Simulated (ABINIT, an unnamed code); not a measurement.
## CuCl (Nantokite): G0W0 on several meshes in ABINIT

Aim: the GW shift of CuCl (Nantokite) against the k mesh.

Program: ABINIT 10.8.3. Level of theory: PBE and many-body steps on it, plane waves. Results are calculated unless marked as measured.

Most raw output is cut from this account.

The database entry behind the starting cell differs from later determinations by our own check (0.1 to 0.3 % short, probably kX units), so it need not match the best structure at ambient conditions.

In doubt: a PseudoDojo file used here is known to give poor structures and forces, which bears on pressures, cells, forces and phonons.

## (1) The starting structure

Symmetry: F-43m, No. 216, cubic system. The conventional cell has a = 5.406 Å, b = 5.406 Å, c = 5.406 Å, α = 90.00°, β = 90.00°, γ = 90.00°. Nearest to Cu lie 4 Cl at 2.34 Å. Nearest to Cl lie 4 Cu at 2.34 Å. Farther neighbours and most contacts between anions are not listed.

The cell and positions come from the Crystallography Open Database and are kept as given unless a step says otherwise.

## (2) Empty states on the mesh, 6×6×6 mesh, 375 bands

This step: ABINIT 10.8.3; DFT, PBE, plane waves, norm-conserving pseudopotentials.

The sums over transitions need many empty states on a uniform mesh; this step solves for them.

The input, run.abi:

```
acell 3*1.0 Angstrom
rprim 
  -0.000000000000 2.702850000000 2.702850000000
  2.702850000000 -0.000000000000 2.702850000000
  2.702850000000 2.702850000000 -0.000000000000
ntypat 2
znucl 29 17
natom 2
typat 1 2
xred 
  0.000000000000 0.000000000000 0.000000000000
  0.250000000000 0.250000000000 0.250000000000
pp_dirpath "pseudos"
pseudos "Cu.upf, Cl.upf"
ecut 42
ngkpt 6 6 6
nshiftk 1
shiftk 0 0 0
kptopt 1
chksymbreak 0
irdden 1
istwfk *1
nband 375
prtvol 0
optdriver 6
gwr_task "HDIAGO"
paral_kgb 0
occopt 1
indata_prefix "in"
outdata_prefix "out"
tmpdata_prefix "tmp"
```

Run with:

```bash
OMP_NUM_THREADS=1 mpirun -n 8 abinit run.abi > log
```

Elapsed: 71 s, on 8 MPI ranks of Arm Neoverse V1, shared host; peak memory 5.7 GiB.

This step gave:

```yaml
gap: 0.5332 eV
k_of_the_valence_top: 0, 0, 0
k_of_the_conduction_bottom: 0, 0, 0
least_direct_gap: 0.5332 eV
k_points_computed: 16
lowest_point_of_the_top_converged_band_above_the_valence_top: 237.5417 eV
```

On this mesh the gap is 0.533 eV.

The density comes from a self-consistent run that is not shown.

## (3) Screening, 6×6×6 mesh, 157 bands, screening to 212.2 eV

The RPA dielectric matrix is built and inverted for each q.

This step: RPA screening on PBE, plane waves, norm-conserving pseudopotentials.

run.abi: that of step 2 with these lines changed.

```diff
@@ -20,10 +20,11 @@
 chksymbreak 0
-irdden 1
 istwfk *1
-nband 375
-prtvol 0
-optdriver 6
-gwr_task "HDIAGO"
-paral_kgb 0
 occopt 1
+irdwfk 1
+optdriver 3
+nband 157
+ecuteps 7.8
+inclvkb 2
+awtr 1
+symchi 1
 indata_prefix "in"
```

The job ended after 3.3 min (8 MPI ranks; peak memory 2.8 GiB; 26 min of CPU time).

Numbers from this step:

```
ε∞ with local fields, on this mesh, along the program's q direction : 7.776
the same without local fields                                       : 8.195
plasma frequency                                                    : 30.13 eV
plane waves in the screening matrix                                 : 283
```

Local fields lower ε∞ by 5 %.

## (4) 6×6×6

The self-energy is evaluated for the states that the input lists, and the levels follow from it, in one-shot runs by the linearised quasiparticle equation.

This step: G0W0 on PBE, plane waves, norm-conserving pseudopotentials.

run.abi: that of step 3 with these lines changed.

```diff
@@ -23,8 +23,15 @@
 irdwfk 1
-optdriver 3
+optdriver 4
 nband 157
+gwcalctyp 0
+ecutsigx 42
+symsigma 1
+nkptgw 1
+kptgw 
+  0.0000000000 0.0000000000 0.0000000000
+bdgw 
+  11 17
 ecuteps 7.8
-inclvkb 2
-awtr 1
-symchi 1
+irdscr 1
+ppmodel 1
 indata_prefix "in"
```

Run time: 12 s. Hardware: 8 MPI ranks; peak memory 2.3 GiB.

This step gave:

```yaml
g0w0_gap_on_the_points_computed: 1.192 eV
starting_gap_on_the_mesh: 0.5332 eV
k_of_the_valence_top: 0, 0, 0
k_of_the_conduction_bottom: 0, 0, 0
z_at_the_valence_top: 0.747
z_at_the_conduction_bottom: 0.821
least_direct_g0w0_gap_on_the_computed_points: 1.192 eV
```

The gap on the mesh goes from 0.53 eV to 1.19 eV, a correction of +0.66 eV.

## (5) Empty states on the mesh, 4×4×4 mesh, 165 bands

This step: DFT, PBE, plane waves, norm-conserving pseudopotentials.

run.abi: that of step 4 with these lines changed.

```diff
@@ -15,3 +15,3 @@
 ecut 42
-ngkpt 6 6 6
+ngkpt 4 4 4
 nshiftk 1
@@ -20,18 +20,10 @@
 chksymbreak 0
+irdden 1
 istwfk *1
+nband 165
+prtvol 0
+optdriver 6
+gwr_task "HDIAGO"
+paral_kgb 0
 occopt 1
-irdwfk 1
-optdriver 4
-nband 157
-gwcalctyp 0
-ecutsigx 42
-symsigma 1
-nkptgw 1
-kptgw 
-  0.0000000000 0.0000000000 0.0000000000
-bdgw 
-  11 17
-ecuteps 7.8
-irdscr 1
-ppmodel 1
 indata_prefix "in"
```

The job ended after 36 s (8 MPI ranks; peak memory 5.6 GiB; 4.8 min of CPU time).

Numbers from this step:

- gap: 0.5332 eV
- k of the valence top: 0, 0, 0
- k of the conduction bottom: 0, 0, 0
- least direct gap: 0.5332 eV
- k points computed: 8
- lowest point of the top converged band, above the valence top: 124.9401 eV

On this mesh the gap is 0.533 eV.

## (6) Screening, 4×4×4 mesh, 157 bands, screening to 212.2 eV

This step: RPA screening on PBE, plane waves, norm-conserving pseudopotentials.

run.abi: that of step 5 with these lines changed.

```diff
@@ -20,10 +20,11 @@
 chksymbreak 0
-irdden 1
 istwfk *1
-nband 165
-prtvol 0
-optdriver 6
-gwr_task "HDIAGO"
-paral_kgb 0
 occopt 1
+irdwfk 1
+optdriver 3
+nband 157
+ecuteps 7.8
+inclvkb 2
+awtr 1
+symchi 1
 indata_prefix "in"
```

Wall time 30 s (8 MPI ranks); peak memory 1.6 GiB; 4 min of CPU time.

Numbers from this step:

```yaml
eps_infinity_with_local_fields_on_this_mesh_along_the_program_s_q_direction: 15.02
the_same_without_local_fields: 15.42
plasma_frequency: 30.13 eV
plane_waves_in_the_screening_matrix: 283
```

## (7) 4×4×4

This step: G0W0 on PBE, plane waves, norm-conserving pseudopotentials.

run.abi: that of step 6 with these lines changed.

```diff
@@ -23,8 +23,15 @@
 irdwfk 1
-optdriver 3
+optdriver 4
 nband 157
+gwcalctyp 0
+ecutsigx 42
+symsigma 1
+nkptgw 1
+kptgw 
+  0.0000000000 0.0000000000 0.0000000000
+bdgw 
+  11 17
 ecuteps 7.8
-inclvkb 2
-awtr 1
-symchi 1
+irdscr 1
+ppmodel 1
 indata_prefix "in"
```

Wall time 7.1 s (8 MPI ranks); peak memory 1.4 GiB; 56 s of CPU time.

Numbers from this step:

```
G0W0 gap on the points computed              : 1.047 eV
starting gap on the mesh                     : 0.5332 eV
k of the valence top                         : 0, 0, 0
k of the conduction bottom                   : 0, 0, 0
Z at the valence top                         : 0.742
Z at the conduction bottom                   : 0.815
least direct G0W0 gap on the computed points : 1.047 eV
```

Against G0W0 in ABINIT (6×6×6 mesh, 157 bands, screening to 212.2 eV, Godby-Needs plasmon pole), the gap moves by −0.145 eV.

## (8) The runs together

Times are wall times on 8 MPI ranks of Arm Neoverse V1, shared host, good to a factor of about two. A run's time includes the screening step that it read.

| run | mesh | bands | screening cutoff (eV) | DFT gap (eV) | gap on the mesh (eV) | direct (eV) | ε∞ used | time |
| --- | --- | --- | --- | --- | --- | --- | --- | --- |
| 6×6×6 | 6×6×6 | 157 | 212.2 | 0.533 | 1.192 | 1.192 | 7.78 | 3.5 min |
| 4×4×4 | 4×4×4 | 157 | 212.2 | 0.533 | 1.047 | 1.047 | 15.02 | 37 s |

## (9) Outcome

```json
{"6×6×6": "1.192 eV", "4×4×4": "1.047 eV", "known limits": "not at the basis limit; d shell near the gap, gap tends to lie low; coarse k mesh"}
```

**Reading.** 4×4×4: −0.145 eV against 6×6×6. Bands and cutoff are finite, so the gap is not at the basis limit. The miss can reach some tenths of an eV and take either sign; the mesh is an error of its own. In the G0W0 runs levels were corrected at 1 k point alone, so a gap called «on the mesh» is the least over those, and an edge elsewhere would be missed. The 6×6×6 mesh is coarse for this cell, which bears on the long-range parts of exchange and screening. A d shell, filled or nearly so, lies near the gap. One-shot GW converges very slowly in bands there, not always from below, and on a semilocal start the gap tends to come out low; starts rich in exact exchange can overshoot instead.

[Paths, hosts, dates, memory and timing lines, banners, echoed tables and standing remarks are left out of the program output.]

[Logs are printed without paths, hosts, clocks, repeated set-up lines and the standing remarks that a program may print on its own settings, such as how far it seeks lower states.]

[Runs of the session that timed out or met a known fault of the program may be left out.]

[Hosts, paths, dates, database ids (printed as entryN), source tags and the programs' standing remarks are cut or masked in the printed files.]

[G0W0 gaps are taken among the corrected bands and points alone; a level outside them can change the order at an edge.]

[Where the unnamed code stands beside ABINIT at settings called matched, ABINIT's density can come from a denser mesh and the files from another edition; pairs whose starting gaps differed by over 0.03 eV were left out, so agreement reads better than it is.]
